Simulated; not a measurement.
# Magnetic state of EuCd2As2 from several starts

Aim: find out whether EuCd2As2 carries moments, and which collinear order costs least.

Calculated with an electronic-structure code; PBE with U = 6 eV on Eu f; plane-wave spin-polarised DFT, collinear, PAW, self-consistent single point; PAW set soft_1.

The experiments to compare with:

For EuCd2As2, trigonal, CaAl2Si2-type (salt-flux grown crystal, 2 K), “Evidence of Ba substitution induced spin-canting in the magnetic Weyl semimetal EuCd2As2” (2020, arxiv:2005.05217) gives, by SQUID magnetisation: moment (saturated moment per Eu) about 7.65 μB [Field-saturated moment, above the ideal 7 muB of Eu2+; the paper also quotes 7.67 muB].

Most raw output is cut from this account.

## 1. The structure

It takes space group P-3m1 (No. 164, trigonal). The conventional cell has a = 4.470 Å, b = 4.470 Å, c = 7.278 Å, α = 90.00°, β = 90.00°, γ = 120.00°. Nearest to Eu lie 6 As at 3.13 Å. Nearest to Cd lie 4 As at 2.73 to 2.84 Å. Nearest to As lie 4 Cd at 2.73 to 2.84 Å and 3 Eu at 3.13 Å. Farther neighbours are not listed.

## 2. Start 1: ferro +

The first start has every moment pointing the same way.

input.yaml reads:

```yaml
crystal:
  lattice:
    - [4.4703698436, 0.0, 0.0]
    - [-2.2351849218, 3.8714538489, 0.0]
    - [0.0, 0.0, 7.27756699]
  atoms:
    - { symbol: Eu, position: [0.0, 0.0, 0.0], spin: 7.0 }
    - { symbol: Cd, position: [0.66666667, 0.33333333, 0.3652425] }
    - { symbol: Cd, position: [0.33333333, 0.66666667, 0.6347575] }
    - { symbol: As, position: [0.66666667, 0.33333333, 0.75573795] }
    - { symbol: As, position: [0.33333333, 0.66666667, 0.24426205] }
magnetization:
  spin_polarized: true
kpoints:
  mp_grid: { grid: [8, 8, 4] }
hamiltonian:
  xc: pbe
  hubbard:
    sites: [{ species: Eu, l: f, u_eff: 6.0 }]
    projectors: ortho-atomic
  pseudopotentials: { kind: paw, paw: { folder: soft_1 } }
scf:
  occupations: { method: fermi_dirac, width: 0.05 }
  lower_state_search: "off"
checkpoint:
  write: ground.run
  compress: false
  write_wavefunctions: false
  write_every: 100000
```

Started as:

```
dft run input.yaml --threads 4 --pin off --max-ram 8192MiB --backend cpu --events-out ev --progress --plain --runs-dir out
```

Run time: 13 s. Hardware: 4 threads of Arm Neoverse V1, shared host; peak memory 0.77 GiB; 51 s of CPU time.

Site moment by atom:

| atom | site moment (μB) |
| --- | --- |
| Eu1 | 6.91 |
| Cd2 | 0.00 |
| Cd3 | 0.00 |
| As4 | -0.03 |
| As5 | -0.03 |

The run ends ferromagnetic, with moments up to 6.91 μB.

## 3. Start 2: antiferro q=(0,1/2,0) +−

Wavevectors q are in fractions of the reciprocal vectors of the first cell as typed.

Now an order with opposed moments, at the same cutoff and smearing.

The cell is doubled to 10 atoms to hold this order.

input.yaml, the sections that differ from step 2:

```yaml
crystal:
  lattice:
    - [4.4703698436, 0.0, 0.0]
    - [-4.4703698436, 7.7429076978, 0.0]
    - [0.0, 0.0, 7.27756699]
  atoms:
    - { symbol: Eu, position: [0.0, 0.0, 0.0], spin: 7.0 }
    - { symbol: Eu, position: [0.0, 0.5, 0.0], spin: -7.0 }
    - { symbol: Cd, position: [0.66666667, 0.166666665, 0.3652425] }
    - { symbol: Cd, position: [0.66666667, 0.666666665, 0.3652425] }
    - { symbol: Cd, position: [0.33333333, 0.333333335, 0.6347575] }
    - { symbol: Cd, position: [0.33333333, 0.833333335, 0.6347575] }
    - { symbol: As, position: [0.66666667, 0.166666665, 0.75573795] }
    - { symbol: As, position: [0.66666667, 0.666666665, 0.75573795] }
    - { symbol: As, position: [0.33333333, 0.333333335, 0.24426205] }
    - { symbol: As, position: [0.33333333, 0.833333335, 0.24426205] }
kpoints:
  mp_grid: { grid: [8, 4, 4] }
# magnetization, hamiltonian, scf, checkpoint: as in step 2
```

Run time: 35 s. Hardware: 4 threads; peak memory 2.3 GiB; 2.3 min of CPU time.

Site moment by atom:

| atom | site moment (μB) |
| --- | --- |
| Eu1 | 6.91 |
| Eu2 | -6.91 |
| Cd3 | 0.00 |
| Cd4 | 0.00 |
| Cd5 | 0.00 |
| Cd6 | 0.00 |
| As7 | 0.00 |
| As8 | 0.00 |
| As9 | 0.00 |
| As10 | 0.00 |

The run ends antiferromagnetic, with moments up to 6.91 μB, 0.420 meV an atom above the first run in free energy.

## 4. Ranking

Lowest of the starts tried; no proof of the ground state. Ranking, by row:

| typed order | final state | order kept | energy over the lowest (meV an atom) | energy (meV a magnetic atom) | largest moment (μB) | net moment (μB a cell) | atoms |
| --- | --- | --- | --- | --- | --- | --- | --- |
| ferro + | ferromagnetic | yes | 0 | 0 | 6.909 | 6.997 | 5 |
| antiferro q=(0,1/2,0) +- | antiferromagnetic | yes | 0.42 | 2.101 | 6.911 | 0 | 10 |

## 5. Outcome

| Property | Result |
| --- | --- |
| lowest state found | ferromagnetic (typed ferro +) |
| largest site moment in that state | 6.91 μB |
| net moment a cell in that state | 7 μB |
| next state | antiferromagnetic, 2.10 meV a magnetic atom higher |

What this shows: Of the runs that finished, the ferromagnetic state from the start «ferro +» lies lowest, with moments up to 6.91 μB, 2.1 meV a magnetic atom below the next, an antiferromagnetic state. The moments on Eu change by no more than 1 % between the orders, so they keep their size.

What this leaves open: Only 2 distinct collinear end states were compared; further patterns, canted and longer-period orders are not in the ranking. Computed site moments are spin alone, and a bulk measurement is set against the net moment of the parallel state; measured ones hold the orbital part as well. The cell is a computed entry of a database, at its computed volume; whether it is the phase that this substance takes at low temperature was not checked, so the results belong to this structure alone. The program's own search for lower states was off in the run that this rests on. The 4f shell is half filled, so it carries no orbital moment to first order.

Computed beside measured:

| quantity | measured | PBE with U = 6 eV on Eu f |
| --- | --- | --- |
| moment (net of the parallel state, a Eu) (μB) | 7.65 | 7.00 (-8.5 %) |

Measured values from arxiv:2005.05217 (2020).

**Verdict.** The moment is off by -8.5 %. No cell relaxation is part of this session.

[Logs and program files are shortened in this print: banners, set-up blocks, solver, clock and traceback lines can be left out without a mark of their own.]

[Logs are printed without paths, hosts, clocks, repeated set-up lines and the standing remarks that a program may print on its own settings, such as how far it seeks lower states.]

[Hosts, paths, dates, database ids (printed as entryN), source tags and the programs' standing remarks are cut or masked in the printed files.]

[Where a cell is said to come from a database of computed structures, the database is the Materials Project.]
